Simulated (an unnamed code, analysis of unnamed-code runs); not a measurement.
## A hop of F in Ba2ZnF6 (I4/mmm), charge 0

Aim: the barrier of one jump in Ba2ZnF6 (I4/mmm) at charge 0: V_F hop (2.9 Å). The model is a cell of 36 host atoms with 1 F taken out; F is the atom that moves.

Program: the unnamed code. Level of theory: plane-wave PAW DFT, PBEsol; nudged elastic band between two relaxed defect structures. Results are calculated unless marked as measured.

## (1) The structure

The cell holds 35 atoms: 8 Ba, 4 Zn and 23 F. Cell: a = 8.214 Å, b = 8.214 Å, c = 8.445 Å, α = 104.1°, β = 104.1°, γ = 90.0°. It derives from Ba2ZnF6 (space group I4/mmm). Nearest the centre at fractional (0.657, 0.532, 0.629): F25 at 1.45 Å, Ba19 at 2.36 Å, Ba1 at 2.36 Å, F34 at 2.51 Å, F17 at 2.51 Å, Ba29 at 2.79 Å, Zn30 at 3.11 Å, F32 at 3.11 Å.

The cell's shortest repeat is 8.2 Å.

## (2) Relaxation of the start point, charge 0

The ends come first: from an unrelaxed start the top is counted from too high an energy, and the barrier comes out too low. Small random displacements break the symmetry of the ideal sites, so that the defect can distort if it gains by it. The cell holds an odd number of electrons, so the run is spin-polarised with the moment held at 1 μB.

q0_M1.start/input.yaml reads:

```yaml
crystal:
  lattice:
    - [0.0, -8.21403502, 0.0]
    - [8.21403502, 0.0, 0.0]
    - [-2.05350875, 2.05350875, 7.92981408]
  atoms:
    - { symbol: Ba, position: [0.4244274, 0.4244274, 0.69770961] }
    - { symbol: Ba, position: [0.0755726, 0.0755726, 0.30229039] }
    - { symbol: Zn, position: [0.25, 0.25, 0.0] }
    - { symbol: F, position: [0.31114189, 0.31114189, 0.24456755] }
    - { symbol: F, position: [0.18885811, 0.18885811, 0.75543245] }
    - { symbol: F, position: [0.25, 0.0, 0.0] }
    - { symbol: F, position: [0.125, 0.375, 0.5] }
    - { symbol: F, position: [0.375, 0.125, 0.5] }
    - { symbol: F, position: [0.0, 0.25, 0.0] }
    - { symbol: Ba, position: [0.4244274, 0.9244274, 0.69770961] }
    - { symbol: Ba, position: [0.0755726, 0.5755726, 0.30229039] }
    - { symbol: Zn, position: [0.25, 0.75, 0.0] }
    - { symbol: F, position: [0.31114189, 0.81114189, 0.24456755] }
    - { symbol: F, position: [0.18885811, 0.68885811, 0.75543245] }
    - { symbol: F, position: [0.25, 0.5, 0.0] }
    - { symbol: F, position: [0.125, 0.875, 0.5] }
    - { symbol: F, position: [0.375, 0.625, 0.5] }
    - { symbol: F, position: [0.0, 0.75, 0.0] }
    - { symbol: Ba, position: [0.9244274, 0.4244274, 0.69770961] }
    - { symbol: Ba, position: [0.5755726, 0.0755726, 0.30229039] }
    - { symbol: Zn, position: [0.75, 0.25, 0.0] }
    - { symbol: F, position: [0.81114189, 0.31114189, 0.24456755] }
    - { symbol: F, position: [0.68885811, 0.18885811, 0.75543245] }
    - { symbol: F, position: [0.75, 0.0, 0.0] }
    - { symbol: F, position: [0.625, 0.375, 0.5] }
    - { symbol: F, position: [0.875, 0.125, 0.5] }
    - { symbol: F, position: [0.5, 0.25, 0.0] }
    - { symbol: Ba, position: [0.9244274, 0.9244274, 0.69770961] }
    - { symbol: Ba, position: [0.5755726, 0.5755726, 0.30229039] }
    - { symbol: Zn, position: [0.75, 0.75, 0.0] }
    - { symbol: F, position: [0.81114189, 0.81114189, 0.24456755] }
    - { symbol: F, position: [0.75, 0.5, 0.0] }
    - { symbol: F, position: [0.625, 0.875, 0.5] }
    - { symbol: F, position: [0.875, 0.625, 0.5] }
    - { symbol: F, position: [0.5, 0.75, 0.0] }
basis:
  ecutwfc: 420
  xc_grid: 2
hamiltonian:
  xc: pbesol
kpoints:
  mp_grid: { grid: [1, 1, 1] }
magnetization:
  spin_polarized: true
  initial_magnetization: 1
  spin_locking: { lock_magnetization: hard }
scf:
  occupations: { method: fixed }
  max_iter: 100
output:
  forces: true
relax:
  f_tol: 0.02
  max_steps: 70
  random_displacement: { amplitude: 0.03, seed: 9472 }
```

The run is started by

```bash
dft run input.yaml --threads 4 --pin off --max-ram 7536MiB --backend cpu --events-out ev --progress --plain --runs-dir out
```

Numbers of over 12 decimals in the logs are rounded to 6 here.

Output:

```text
[... repeated set-up lines and file paths are left out, and long positions are rounded to six places ...]
The last accepted step is kept in <dir> (removed where the run ends without a failure and the disk answers)
Engine: dft, x86_64-unknown-linux-gnu
Pseudopotentials: kind: paw
Pseudopotential: Ba, paw, valence charge 10, recommended cutoff 420 eV (normal), Ba.paw
Pseudopotential: Zn, paw, valence charge 12, recommended cutoff 420 eV (normal), Zn.paw
Pseudopotential: F, paw, valence charge 7, recommended cutoff 420 eV (normal), F.paw
Functional definition: PBEsol
  exchange = pbesol_x
  correlation = pbesol_c
Crystal: 35 atoms, lattice volume = 535.028 Å³
Basis set: ecut = 420 eV, 10469 PW (Γ), exchange–correlation on 120×120×120 points (8 copies of the dense FFT grid, shifted against one another)
Bands: 180, of which v1, the nominal top of the filled ones, is band 145 counted from 1 (144 counted from 0)
Symmetry: 1 space group operations
k-points: 1
Non-local potential: Ba, projectors of the file, l = 0: 3, l = 1: 2, l = 2: 2, l = 3: 2
Non-local potential: Zn, projectors of the file, l = 0: 2, l = 1: 2, l = 2: 3, l = 3: 1
Non-local potential: F, projectors of the file, l = 0: 2, l = 1: 2, l = 2: 1
PAW form: soft (Blöchl's): semilocal exchange-correlation on the pseudo side does not see the compensation charge
PAW frozen core: Ba, regenerated for the run's functional, and the local potential with it (the file was generated under x = pbe(κ = 0.804, μ = 0.219515), c = pbe(β = 0.066725))
PAW frozen core: Zn, regenerated for the run's functional, and the local potential with it (the file was generated under x = pbe(κ = 0.804, μ = 0.219515), c = pbe(β = 0.066725))
PAW frozen core: F, regenerated for the run's functional, and the local potential with it (the file was generated under x = pbe(κ = 0.804, μ = 0.219515), c = pbe(β = 0.066725))
PAW one-centre angular grid: Ba, 194 points (default); XC on 64 Gauss nodes
PAW one-centre angular grid: Zn, 590 points (default); XC on 64 Gauss nodes
PAW one-centre angular grid: F, 110 points (default); XC on 64 Gauss nodes
Initial density: superposition of atomic densities (chi_scale 0.1, normalization cell, long waves kept (reshape's long-wave potential 0.23 eV rms))
Starting moments: Σ|m| = 1 μB on 35 of 35 sites
Initial wavefunctions: pseudopotential atomic-orbital guess
Functional: x = pbesol(κ = 0.804, μ = 0.123457), c = pbesol(β = 0.046)
SCF iter   1: F=—  HF=-78527.332981 eV  |F-HF|=—  |Δ(HF+E_count)|=         —  Δρ=8.96e-2 (↑8.96e-2 ↓8.93e-2)  dr2=1.48e2  dr2_m=5.82e-2  M=1.000 μB ∫|m|=1.037 μB  β_m=0.30  ethr=3.10e-3  ⟨swp⟩=6.0  Hψ=1372  notcnv=0  defer=66
preconditioner: auto → Resta (q_TF=auto, 2.462 Å⁻¹)  ε∞=4.8  [insulator: Δε(μ)=1.023 eV  Ē_g=13.528 eV  n_scr=132 (ndim 8)  ℏωp=26.5 eV  f_vac=0.000  ε∞_Penn≈4.8]
spin=Collinear: Resta preconditioning applied to the charge; magnetization (m = ρ↑ − ρ↓) channel mixes plain (no charge-response kernel on spin).
SCF iter   2: F=—  HF=-78494.012709 eV  |F-HF|=—  |Δ(HF+E_count)|=    3.33e1  Δρ=2.81e-2 (↑2.81e-2 ↓2.80e-2)  dr2=2.23e1  dr2_m=3.69e-2  M=1.000 μB ∫|m|=1.027 μB  β_m=0.36  ethr=3.10e-3  ⟨swp⟩=4.0  Hψ=745  notcnv=0  defer=61
SCF iter   3: F=—  HF=-78488.288223 eV  |F-HF|=—  |Δ(HF+E_count)|=    5.72e0  Δρ=1.31e-2 (↑1.25e-2 ↓1.31e-2)  dr2=6.02e0  dr2_m=1.38e-2  M=1.000 μB ∫|m|=1.021 μB  β_m=0.66  ethr=3.10e-3  ⟨swp⟩=3.0  Hψ=581  notcnv=0  defer=64
SCF iter   4: F=—  HF=-78485.831956 eV  |F-HF|=—  |Δ(HF+E_count)|=    2.46e0  Δρ=4.99e-3 (↑4.93e-3 ↓4.99e-3)  dr2=3.57e-1  dr2_m=1.31e-3  M=1.000 μB ∫|m|=1.037 μB  β_m=0.70  ethr=2.08e-3  ⟨swp⟩=3.5  Hψ=695  notcnv=0  defer=66
SCF iter   5: F=—  HF=-78485.806582 eV  |F-HF|=—  |Δ(HF+E_count)|=   2.54e-2  Δρ=2.97e-3 (↑2.97e-3 ↓2.91e-3)  dr2=1.32e-1  dr2_m=2.23e-4  M=1.000 μB ∫|m|=1.038 μB  β_m=0.68  ethr=1.23e-4  ⟨swp⟩=3.0  Hψ=575  notcnv=0  defer=67
SCF iter   6: F=—  HF=-78485.790179 eV  |F-HF|=—  |Δ(HF+E_count)|=   1.64e-2  Δρ=5.94e-4 (↑5.82e-4 ↓5.94e-4)  dr2=1.07e-2  dr2_m=2.63e-5  M=1.000 μB ∫|m|=1.040 μB  β_m=0.76  ethr=4.57e-5  ⟨swp⟩=3.5  Hψ=572  notcnv=0  defer=67
SCF iter   7: F=—  HF=-78485.791540 eV  |F-HF|=—  |Δ(HF+E_count)|=   1.36e-3  Δρ=3.57e-4 (↑3.57e-4 ↓3.55e-4)  dr2=1.81e-3  dr2_m=1.41e-6  M=1.000 μB ∫|m|=1.041 μB  β_m=0.67  ethr=3.69e-6  ⟨swp⟩=3.5  Hψ=553  notcnv=0  defer=67
SCF iter   8: F=—  HF=-78485.792057 eV  |F-HF|=—  |Δ(HF+E_count)|=   5.17e-4  Δρ=1.22e-4 (↑1.21e-4 ↓1.22e-4)  dr2=3.48e-4  dr2_m=6.11e-7  M=1.000 μB ∫|m|=1.042 μB  β_m=0.77  ethr=6.28e-7  ⟨swp⟩=2.0  Hψ=543  notcnv=0  defer=67
SCF iter   9: F=—  HF=-78485.792124 eV  |F-HF|=—  |Δ(HF+E_count)|=   6.66e-5  Δρ=4.00e-5 (↑3.91e-5 ↓4.00e-5)  dr2=4.34e-5  dr2_m=8.15e-8  M=1.000 μB ∫|m|=1.041 μB  β_m=0.85  ethr=1.20e-7  ⟨swp⟩=2.0  Hψ=524  notcnv=0  defer=67
SCF iter  10: F=—  HF=-78485.792128 eV  |F-HF|=—  |Δ(HF+E_count)|=   4.55e-6  Δρ=3.36e-5 (↑3.29e-5 ↓3.36e-5)  dr2=1.56e-5  dr2_m=2.38e-8  M=1.000 μB ∫|m|=1.041 μB  β_m=0.73  ethr=3.46e-9  ⟨swp⟩=4.5  Hψ=1235  notcnv=0
SCF iter  11: F=-78485.792125 eV  HF=-78485.792125 eV  |F-HF|=1.79e-7  |Δ(HF+E_count)|=   2.96e-6  Δρ=7.84e-6 (↑7.48e-6 ↓7.84e-6)  dr2=1.38e-6  dr2_m=1.16e-8  M=1.000 μB ∫|m|=1.041 μB  ethr=3.46e-9  ⟨swp⟩=4.0  Hψ=1099  notcnv=0
SCF 1 converged in 11 iterations: F = -78485.792125 eV  dr2 = 1.38e-6
  greatest PAW one-centre occupation: 0.995 electrons in one spin orbital (limit 2), on the Zn atom at site 20 (counted from 0), in its partial waves of l = 2
relax step   1: F+E_penalty+E_count = -78485.79212549 eV  Δ(F+E_penalty+E_count) = +0.000e0 eV  max|allowed force component| = 4.388e-1 eV/Å  Δτ_max = 0.0000 Å  (11 SCF iters, dr2 threshold 1.00e-5 eV, accepted)
[... the SCF cycles and remarks between the steps are left out from here to the last step ...]
relax step   2: F+E_penalty+E_count = -78485.63616616 eV  Δ(F+E_penalty+E_count) = +1.560e-1 eV  max|allowed force component| = 9.535e-1 eV/Å  Δτ_max = 0.1948 Å  (8 SCF iters, dr2 threshold 1.20e-5 eV, rejected (line search))
relax step   3: F+E_penalty+E_count = -78486.00508601 eV  Δ(F+E_penalty+E_count) = -2.130e-1 eV  max|allowed force component| = 2.154e-1 eV/Å  Δτ_max = 0.0974 Å  (10 SCF iters, accepted)
relax step   4: F+E_penalty+E_count = -78486.05073991 eV  Δ(F+E_penalty+E_count) = -4.565e-2 eV  max|allowed force component| = 6.108e-2 eV/Å  Δτ_max = 0.1000 Å  (8 SCF iters, dr2 threshold 2.90e-6 eV, accepted)
relax step   5: F+E_penalty+E_count = -78486.10804634 eV  Δ(F+E_penalty+E_count) = -5.731e-2 eV  max|allowed force component| = 1.841e-1 eV/Å  Δτ_max = 0.1500 Å  (10 SCF iters, accepted)
[...]
relax step  13: F+E_penalty+E_count = -78486.30392604 eV  Δ(F+E_penalty+E_count) = -1.516e-4 eV  max|allowed force component| = 2.752e-2 eV/Å  Δτ_max = 0.0213 Å  (7 SCF iters, accepted)
SCF iter   1: F=—  HF=-78486.303433 eV  |F-HF|=—  |Δ(HF+E_count)|=         —  Δρ=2.09e-4 (↑2.03e-4 ↓2.09e-4)  dr2=5.83e-4  dr2_m=2.96e-6  M=1.000 μB ∫|m|=1.054 μB  β_m=0.30  ethr=1.68e-6  ⟨swp⟩=3.0  Hψ=674  notcnv=0  defer=67
SCF iter   2: F=—  HF=-78486.303314 eV  |F-HF|=—  |Δ(HF+E_count)|=   1.19e-4  Δρ=1.37e-4 (↑1.33e-4 ↓1.37e-4)  dr2=2.63e-4  dr2_m=1.49e-6  M=1.000 μB ∫|m|=1.054 μB  β_m=0.58  ethr=2.02e-7  ⟨swp⟩=1.0  Hψ=388  notcnv=0  defer=67
SCF iter   3: F=—  HF=-78486.303237 eV  |F-HF|=—  |Δ(HF+E_count)|=   7.65e-5  Δρ=1.93e-5 (↑1.90e-5 ↓1.93e-5)  dr2=6.10e-6  dr2_m=2.96e-8  M=1.000 μB ∫|m|=1.054 μB  β_m=0.58  ethr=9.09e-8  ⟨swp⟩=2.0  Hψ=561  notcnv=0  defer=60
SCF iter   4: F=—  HF=-78486.304115 eV  |F-HF|=—  |Δ(HF+E_count)|=   8.78e-4  Δρ=8.56e-6 (↑8.56e-6 ↓8.36e-6)  dr2=1.10e-6  dr2_m=5.75e-9  M=1.000 μB ∫|m|=1.054 μB  β_m=0.71  ethr=2.11e-9  ⟨swp⟩=2.0  Hψ=545  notcnv=0  defer=60
SCF iter   5: F=—  HF=-78486.304115 eV  |F-HF|=—  |Δ(HF+E_count)|=   4.67e-8  Δρ=2.81e-6 (↑2.81e-6 ↓2.80e-6)  dr2=1.56e-7  dr2_m=2.27e-10  M=1.000 μB ∫|m|=1.054 μB  β_m=0.65  ethr=3.79e-10  ⟨swp⟩=2.0  Hψ=477  notcnv=0  defer=60
SCF iter   6: F=-78486.304115 eV  HF=-78486.304115 eV  |F-HF|=1.31e-8  |Δ(HF+E_count)|=   3.33e-8  Δρ=1.13e-6 (↑1.13e-6 ↓1.11e-6)  dr2=2.85e-8  dr2_m=1.32e-10  M=1.000 μB ∫|m|=1.054 μB  ethr=3.46e-11  ⟨swp⟩=4.0  Hψ=1121  notcnv=0
SCF 14 converged in 6 iterations: F = -78486.304115 eV  dr2 = 2.85e-8
relax step  14: F+E_penalty+E_count = -78486.30411488 eV  Δ(F+E_penalty+E_count) = -1.888e-4 eV  max|allowed force component| = 1.020e-3 eV/Å  Δτ_max = 0.0037 Å  (6 SCF iters, accepted)
SCF converged after 6 iterations
Stability checked in part: among states of this total moment the steps that led to this state did not find it unstable. No probe was made; neither looks for a lower state of another moment (fixed_total_moment; see scf.lower_state_search)
Magnetization: 1.0000 μB (145.0000 up, 144.0000 down)
Absolute magnetization: 1.0494 μB (∫|ρ↑−ρ↓|, with the PAW one-centre terms)
Spin contamination: 0.0018 ħ² per cell (⟨S²⟩ above its minimum at these occupations)
Per-site moments (μB) at R_I (Å): [(0.00618415, 1.054908), (0.000815672, 1.064940), (0.00201624, 0.793069), [... 32 left out ...]
Free energy (F): -78486.304115 eV
Harris-Foulkes:  -78486.304115 eV  (|F-HF|=1.31e-8)
Internal energy: -78486.304115 eV  (E = F + TS)
E sigma→0 (E₀):  -78486.304115 eV
Fermi energy:    8.511752 (↑ 8.511752, ↓ 5.412856) eV
--- Per-component energies (eV) ---
  E_band       = -601.221246
  E_kinetic    = 6626.092846
  E_local      = -23394.161918  (includes V_loc(G=0)·N_el)
  E_nonlocal   = 4658.231553
  E_hartree    = 9293.594772
  E_xc         = -3693.252543
  E_vxc        = -3637.112042  (∫ρ·V_xc dr)
  E_paw        = -52768.571278  (= ΣΔE_a)
  E_vpaw       = -3441.512240  (= ΣTr[D̂ρ^β])
  E_aug_tail   = 0.045220  (compensation charges beyond the density's cutoff)
  E_ewald      = -19213.659832
  E_core_change = 5.377065  (= ΣΔE_core)
  E_smearing   = -0.000000  (= −TS)
  E_closure    = 0.000000  (closes the sum)
  Σ components = -78486.304115   (vs F -78486.304115, Δ=0.00e0)
--- Forces (eV/Å), atoms counted from 1 ---
  atom   1  Ba    -0.00048595    -0.00030866    -0.00008101
  atom   2  Ba    -0.00014421     0.00084167     0.00025418
  atom   3  Zn     0.00001431     0.00004829     0.00005458
  atom   4  F     -0.00011290    -0.00019721     0.00026630
  atom   5  F     -0.00015008     0.00026675     0.00040734
  atom   6  F     -0.00025275     0.00051724     0.00011057
  atom   7  F     -0.00021593    -0.00006897    -0.00034029
  atom   8  F     -0.00018633     0.00012973    -0.00041379
  atom   9  F     -0.00002159     0.00022600     0.00018323
  atom  10  Ba     0.00060831    -0.00011492     0.00051627
  atom  11  Ba    -0.00006138     0.00039464    -0.00025148
  atom  12  Zn    -0.00008334     0.00026800     0.00016698
  atom  13  F     -0.00002092     0.00035726    -0.00041466
  atom  14  F      0.00016765    -0.00016880    -0.00011528
  atom  15  F      0.00004575    -0.00030607     0.00032158
  atom  16  F      0.00067439     0.00045784    -0.00043343
  atom  17  F     -0.00008139    -0.00039573    -0.00005950
  atom  18  F      0.00031986    -0.00037509    -0.00049052
  atom  19  Ba     0.00102039    -0.00034012     0.00050748
  atom  20  Ba     0.00015558     0.00032199    -0.00094726
  atom  21  Zn    -0.00046730     0.00050322    -0.00010774
  atom  22  F     -0.00037664    -0.00010352    -0.00026004
  atom  23  F      0.00005951    -0.00032372     0.00003167
  atom  24  F      0.00017040    -0.00022321    -0.00025305
  atom  25  F      0.00017352     0.00036521    -0.00007400
  atom  26  F     -0.00035617    -0.00077338    -0.00032172
  atom  27  F      0.00004018    -0.00018789     0.00002873
  atom  28  Ba    -0.00031880    -0.00008852    -0.00026630
  atom  29  Ba    -0.00019256    -0.00019795     0.00008045
  atom  30  Zn     0.00083365    -0.00016626     0.00052292
  atom  31  F     -0.00004423    -0.00039426     0.00005340
  atom  32  F     -0.00053608     0.00007451     0.00043352
  atom  33  F     -0.00013474    -0.00013737     0.00028184
  atom  34  F      0.00021353    -0.00001368     0.00012918
  atom  35  F     -0.00024842     0.00016269     0.00040659
  max |Σ_I F_I| component: 7.32e-5 eV/Å
--- Relaxed structure (14 steps of the walk, 11 accepted, 0 SCFs on fresh bases) ---
  F+E_penalty+E_count = -78486.30411488 eV   max|allowed force component| = 1.020e-3 eV/Å
  atoms:
    - { symbol: Ba, position: [0.417603, 0.419760, 0.697762] }
    - { symbol: Ba, position: [0.074498, 0.072593, 0.295620] }
    - { symbol: Zn, position: [0.251532, 0.251737, 0.002820] }
    - { symbol: F, position: [0.321377, 0.307080, 0.245020] }
    - { symbol: F, position: [0.183508, 0.193835, 0.758021] }
    - { symbol: F, position: [0.192602, 0.001263, -0.003971] }
    - { symbol: F, position: [0.120929, 0.371708, 0.493333] }
    - { symbol: F, position: [0.374619, 0.124598, 0.499753] }
    - { symbol: F, position: [0.004666, 0.308841, 0.010810] }
    - { symbol: Ba, position: [0.418096, 0.927981, 0.699151] }
    - { symbol: Ba, position: [0.073479, 0.579444, 0.305087] }
    - { symbol: Zn, position: [0.250308, 0.749495, -0.000366] }
    - { symbol: F, position: [0.306005, 0.811569, 0.243710] }
    - { symbol: F, position: [0.195510, 0.686068, 0.755908] }
    - { symbol: F, position: [0.307881, 0.499207, 0.002848] }
    - { symbol: F, position: [0.122801, 0.877802, 0.499533] }
    - { symbol: F, position: [0.379269, 0.625964, 0.506364] }
    - { symbol: F, position: [0.003448, 0.691296, -0.008194] }
    - { symbol: Ba, position: [0.929411, 0.419381, 0.699641] }
    - { symbol: Ba, position: [0.576265, 0.076879, 0.304303] }
    - { symbol: Zn, position: [0.748871, 0.251315, -0.000434] }
    - { symbol: F, position: [0.798810, 0.320809, 0.243173] }
    - { symbol: F, position: [0.699780, 0.183914, 0.756181] }
    - { symbol: F, position: [0.808935, 0.008101, 0.006374] }
    - { symbol: F, position: [0.628780, 0.383485, 0.512412] }
    - { symbol: F, position: [0.873945, 0.121873, 0.493256] }
    - { symbol: F, position: [0.496201, 0.191294, -0.009614] }
    - { symbol: Ba, position: [0.927601, 0.931955, 0.701430] }
    - { symbol: Ba, position: [0.577414, 0.577032, 0.303147] }
    - { symbol: Zn, position: [0.743050, 0.745270, -0.020373] }
    - { symbol: F, position: [0.808307, 0.796245, 0.228759] }
    - { symbol: F, position: [0.687107, 0.491798, -0.014926] }
    - { symbol: F, position: [0.625604, 0.872649, 0.507586] }
    - { symbol: F, position: [0.874142, 0.630802, 0.512789] }
    - { symbol: F, position: [0.494725, 0.812483, 0.003825] }
```

Elapsed: 80 s, on 4 threads of Intel Xeon Platinum 8259CL at 2.50GHz (Skylake/Cascade Lake), shared host; peak memory 0.96 GiB; 4.8 min of CPU time.

(Continued in part 2 of 3.)

[Logs are printed without paths, hosts, clocks, repeated set-up lines and the standing remarks that a program may print on its own settings, such as how far it seeks lower states.]

[Hosts, paths, dates, database ids (printed as entryN), source tags and the programs' standing remarks are cut or masked in the printed files.]
